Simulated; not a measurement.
Records of electronic-structure calculations.

```cif
data_sr5bi3
_symmetry_space_group_name_H-M 'Pnma'
_symmetry_Int_Tables_number 62
_cell_length_a 13.7218
_cell_length_b 10.2580
_cell_length_c 8.9090
_cell_angle_alpha 90.000
_cell_angle_beta 90.000
_cell_angle_gamma 90.000
_cell_volume 1254.01
loop_
_atom_site_label
_atom_site_type_symbol
_atom_site_symmetry_multiplicity
_atom_site_Wyckoff_symbol
_atom_site_fract_x
_atom_site_fract_y
_atom_site_fract_z
_atom_site_occupancy
Sr1 Sr 8 d 0.58356 0.53820 0.81303 1
Sr2 Sr 4 c 0.72392 0.75000 0.18046 1
Sr3 Sr 4 c 0.50290 0.75000 0.46412 1
Sr4 Sr 4 c 0.79769 0.75000 0.65724 1
Bi1 Bi 4 c 0.98674 0.75000 0.42670 1
Bi2 Bi 8 d 0.82793 0.50920 0.94435 1
_calc_subject 'The energy per atom of Sr5Bi3 (Pnma)'
_calc_method 'plane-wave PAW DFT, r2SCAN; relaxation of a reference phase for chemical potentials; PAW set soft_1'
_calc_program 'unnamed code'
_calc_settings 'cutoff 500 eV, 3×4×5 k-mesh, smearing width 0.05 eV, PAW set soft 1'
_calc_cost '1 run, 18 min in all on 4 threads of Arm Neoverse V2, shared host (the runs of this entry)'
_calc_notes 'The program’s warnings: slots ram shed.'
_calc_formation_energy_from_sr_fcc_and_bi_a7_rhombohedral '-1.054 eV/atom'
_calc_volume_per_atom_start_and_end '39.09 and 39.19 Å³'
_calc_cell_vectors_at_the_end_lengths '13.722, 10.258, 8.909 Å'
```

[Logs are printed without paths, hosts, clocks, repeated set-up lines and the standing remarks that a program may print on its own settings, such as how far it seeks lower states.]

[Hosts, paths, dates, database ids (printed as entryN), source tags and the programs' standing remarks are cut or masked in the printed files.]
